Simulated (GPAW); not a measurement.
# A GW chain in GPAW: GaS (P6_3/mmc), part 2 of 2

How does a plane-wave GW calculation on GaS (P6_3/mmc) run from the first input to the gap?

GPAW 26.7.0; LDA and many-body steps on it, plane waves. Known limits of the many-body steps: not at the basis limit; no spin-orbit coupling; coarse k mesh.

So far. Step 3 (Bands along the symmetry lines): The gap is 1.420 eV, −0.001 eV from the run before at this level. Step 4 (Empty states on the mesh, 6×6×1 mesh, 401 bands): On this mesh the gap is 1.421 eV.

**5. Screening and self-energy, 6×6×1 mesh, 391 bands, screening to 100 eV**

G0W0 replaces the xc potential by the self-energy, built once from these orbitals. Only a window of levels is corrected, while the sums run over the empty bands that the input names.

This step: G0W0 on LDA, plane waves, PAW.

run.py reads:

```python
import json
import numpy as np
from gpaw.mpi import world
from gpaw.response.g0w0 import G0W0

gw = G0W0('full.gpw',
    filename='gw',
    kpts=[0, 6],
    bands=(16, 20),
    ecut=100,
    nbands=391,
    integrate_gamma='WS',
    ppa=True)
gw.calculate()
res = {mode: {k: v for k, v in r.items() if k != 'sigma_eskwn'}
       for mode, r in gw.all_results.items()}

if world.rank == 0:
    with open('result.json', 'w') as f:
        json.dump(res, f, default=lambda x: x.tolist())
```

On the command line:

```console
$ mpirun -n 8 gpaw python run.py
```

Numbers of over 12 decimals in the logs are rounded to 6 here.

The log of the run:

```text
Using integrator: PointIntegrator
FrequencyGridDescriptor(from 0.000+0.000j to 0.000+27.211j eV, 2 points)
Nonperiodic BCs:  [False False False]
Using integrator: PointIntegrator
FrequencyGridDescriptor(from 0.000+0.000j to 0.000+27.211j eV, 2 points)
Nonperiodic BCs:  [False False False]
  ___  _ _ _
 |   || | | |
 | | || | | |
 |__ ||_____|
 |___|

BZ k-points: Symmetries present (total): 12

  [... matrices ...]
36 k-points: 6 x 6 x 1 Monkhorst-Pack grid + [1/12,1/12,0.000000]
7 k-points in the irreducible part of the Brillouin zone
       k-points in crystal coordinates                weights
   0:     0.00000000    0.00000000    0.00000000          1/36
   1:     0.16666667    0.00000000    0.00000000          6/36
   2:     0.33333333   -0.16666667    0.00000000          6/36
   3:     0.33333333    0.00000000    0.00000000          6/36
   4:     0.33333333    0.33333333    0.00000000          2/36
   5:     0.50000000    0.33333333    0.00000000         12/36
   6:     0.50000000    0.50000000    0.00000000          3/36

Distributing spins, k-points and bands (1 x 2 x 4) over 8 processes
Number of blocks: 1

Quasi particle states:
k-points (IBZ indices): [0, 6]
Band range: (16, 20)
  [... matrices ...]
Computational parameters:
Plane wave cut-off: 100 eV
Number of bands: 391
Coulomb cutoff: None
Broadening: 0.1 eV

fxc modes: GW
Kernel: RPA
Using Godby-Needs plasmon-pole approximation:
  Fitting energy: i*E0, E0 = 1.000 Hartree
Summing all q:

Calculating screened Coulomb potential
No Coulomb truncation
FrequencyGridDescriptor(from 0.000+0.000j to 0.000+27.211j eV, 2 points)
Removing empty qpoint cache files...

Calculating chi0 body with:
    Ground state adapter containing:
    Number of spins: 1
    Number of kpoints: 36
    Number of irreducible kpoints: 7
    Number of completely occupied states: 18
    Number of partially occupied states: 18
    Occupied states memory: 7.119140625 M / cpu

    Linear response parametrization:
    q_c: [1.3877787807814457e-17, 1.3877787807814457e-17, 0.0]
    Number of frequency points: 2
    Planewave cutoff: 100.0
    Number of bands: 391
    Number of planewaves: 367
    Broadening (eta): 1e-06
    comm.size: 8
    kncomm.size: 8
    blockcomm.size: 1

    Memory estimate of potentially large arrays:
        chi0_wGG: 4.110382 M / cpu
Integrating chi0 body.

Symmetries of q_c:
    Direct symmetries (Uq -> q): 12
    Indirect symmetries (TUq -> q): 0
In total 12 allowed symmetries.

  [... matrices ...]
7 groups of equivalent kpoints. 80.555556% reduction.

Integral kind: response function
Integrating chi0 head and wings.

Symmetries of q_c:
    Direct symmetries (Uq -> q): 12
    Indirect symmetries (TUq -> q): 0
In total 12 allowed symmetries.

  [... matrices ...]
7 groups of equivalent kpoints. 80.555556% reduction.

Integral kind: response function wings

Calculating chi0 body with:
    Ground state adapter containing:
    Number of spins: 1
    Number of kpoints: 36
    Number of irreducible kpoints: 7
    Number of completely occupied states: 18
    Number of partially occupied states: 18
[... the further q-points ...]

Results:
f:      Occupation numbers
eps:     KS-eigenvalues [eV]
vxc:     KS vxc [eV]
exx:     Exact exchange [eV]
sigma:   Self-energies [eV]
dsigma:  Self-energy derivatives
Z:       Renormalization factors
qp:      QP-energies [eV]

k-point 0 (0): (0.000, 0.000, 0.000)                GW
band       f     eps     vxc     exx   sigma  dsigma       Z      qp
                                                                   GW
  16   1.000   2.797 -16.338 -18.638   1.779  -0.293   0.774   2.394
  17   1.000   4.257 -15.489 -17.281   1.315  -0.286   0.778   3.886
  18   0.000   5.683 -15.242 -10.551  -3.362  -0.253   0.798   6.743
  19   0.000   6.430 -15.482 -10.670  -3.497  -0.263   0.792   7.470

k-point 1 (6): (0.500, 0.500, 0.000)                GW
band       f     eps     vxc     exx   sigma  dsigma       Z      qp
                                                                   GW
  16   1.000   1.999 -13.078 -15.279   1.651  -0.267   0.789   1.565
  17   1.000   2.584 -13.853 -15.901   1.532  -0.279   0.782   2.181
  18   0.000   5.678 -11.862  -7.775  -3.425  -0.245   0.803   6.209
  19   0.000   5.737 -13.713  -9.175  -3.304  -0.247   0.802   6.726
```

Wall time 2.3 min (8 MPI ranks of Arm Neoverse V2, shared host); peak memory 4.6 GiB.

Numbers from this step:

* G0W0 gap on the points computed: 2.324 eV
* least direct G0W0 gap on the computed points: 2.858 eV
* Z at the valence top: 0.7778
* Z at the conduction bottom: 0.8030
* starting gap on the mesh: 1.421 eV
* k of the valence top: 0, 0, 0
* k of the conduction bottom: 0.5, 0.5, 0

The gap on the mesh goes from 1.42 eV to 2.32 eV, a correction of +0.90 eV.

Limits: finite bands, cutoff and mesh; no spin-orbit coupling; coarse k mesh. v1 is the top filled band, c1 the lowest empty one. The levels before and after the correction (eV, zero at the valence-band top of each column):

|  | conduction bottom | valence top |
| --- | --- | --- |
| Kohn-Sham | 1.42 | 0.00 |
| G0W0 | 2.32 | 0.00 |

|  | level | energy (eV) |
| --- | --- | --- |
| Kohn-Sham | Γ v2 | -1.460 |
| Kohn-Sham | Γ v1 | 0.000 |
| Kohn-Sham | Γ c1 | 1.426 |
| Kohn-Sham | Γ c2 | 2.173 |
| Kohn-Sham | (0.5 0.5 0) v2 | -2.258 |
| Kohn-Sham | (0.5 0.5 0) v1 | -1.673 |
| Kohn-Sham | (0.5 0.5 0) c1 | 1.421 |
| Kohn-Sham | (0.5 0.5 0) c2 | 1.480 |
| G0W0 | Γ v2 | -1.492 |
| G0W0 | Γ v1 | 0.000 |
| G0W0 | Γ c1 | 2.858 |
| G0W0 | Γ c2 | 3.585 |
| G0W0 | (0.5 0.5 0) v2 | -2.320 |
| G0W0 | (0.5 0.5 0) v1 | -1.705 |
| G0W0 | (0.5 0.5 0) c1 | 2.324 |
| G0W0 | (0.5 0.5 0) c2 | 2.840 |

**6. Where the time went**

Times are wall times on the hardware named with each run, good to a factor of about two.

| step | time | share | memory (GiB) |
| --- | --- | --- | --- |
| ground state | 8.2 s | 4 % | 1.5 |
| bands along the symmetry lines | 18 s | 8 % | 1.8 |
| empty states on the mesh | 51 s | 24 % | 7.4 |
| screening and self-energy | 2.3 min | 64 % | 4.6 |

**7. Summary of results**

```yaml
lda_gap: 1.42 eV, indirect (only 6 meV under the direct gap)
g0w0_gap_on_the_mesh: 2.32 eV
gw_settings: 6×6×1 mesh, 391 bands, screening to 100 eV, Godby-Needs plasmon pole
known_limits: not at the basis limit; no spin-orbit coupling; coarse k mesh
```

What this shows: G0W0 moves the gap on the mesh from 1.42 eV to 2.32 eV (+0.90 eV), with Z of 0.78 and 0.80 at the edges. Only 2 of the mesh's irreducible points were corrected, so a valley elsewhere could overtake. The dearest step here is «screening and self-energy». Against experiment, by G0W0@LDA: the direct gap of 2.86 eV lies −0.19 eV from the measured 3.05 eV (direct, 77 K, quoted 2022); the gap of 2.32 eV lies −0.26 eV from the measured 2.58 eV (indirect, 300 K, 2024); the gap of 2.32 eV lies −0.20 eV from the measured 2.52 eV (optical, 2022). An exciton line or allowed optical edge lies below the quasiparticle gap by the binding energy; a forbidden edge can push the onset above it. The calculation has static nuclei and no excitons; a measured gap holds zero-point and thermal motion, which mostly lowers it. Bands and cutoff are finite, so the gap is not at the basis limit. The miss can reach some tenths of an eV and take either sign; the mesh is an error of its own. These stock PAW sets were not made for GW; the filled d or f shell of Ga lies in the frozen core, which bears on start and correction. In the G0W0 run levels were corrected at 2 k points alone, so a gap called «on the mesh» is the least over those, and an edge elsewhere would be missed. The 6×6×1 mesh is coarse for this cell, which bears on the long-range parts of exchange and screening. The many-body steps are scalar-relativistic: spin-orbit coupling is not in them.

[Paths, hosts, dates, memory and timing lines, banners, echoed tables and standing remarks are left out of the program output.]

[Logs are printed without paths, hosts, clocks, repeated set-up lines and the standing remarks that a program may print on its own settings, such as how far it seeks lower states.]

[Runs of the session that timed out or met a known fault of the program may be left out.]

[Hosts, paths, dates, database ids (printed as entryN), source tags and the programs' standing remarks are cut or masked in the printed files.]
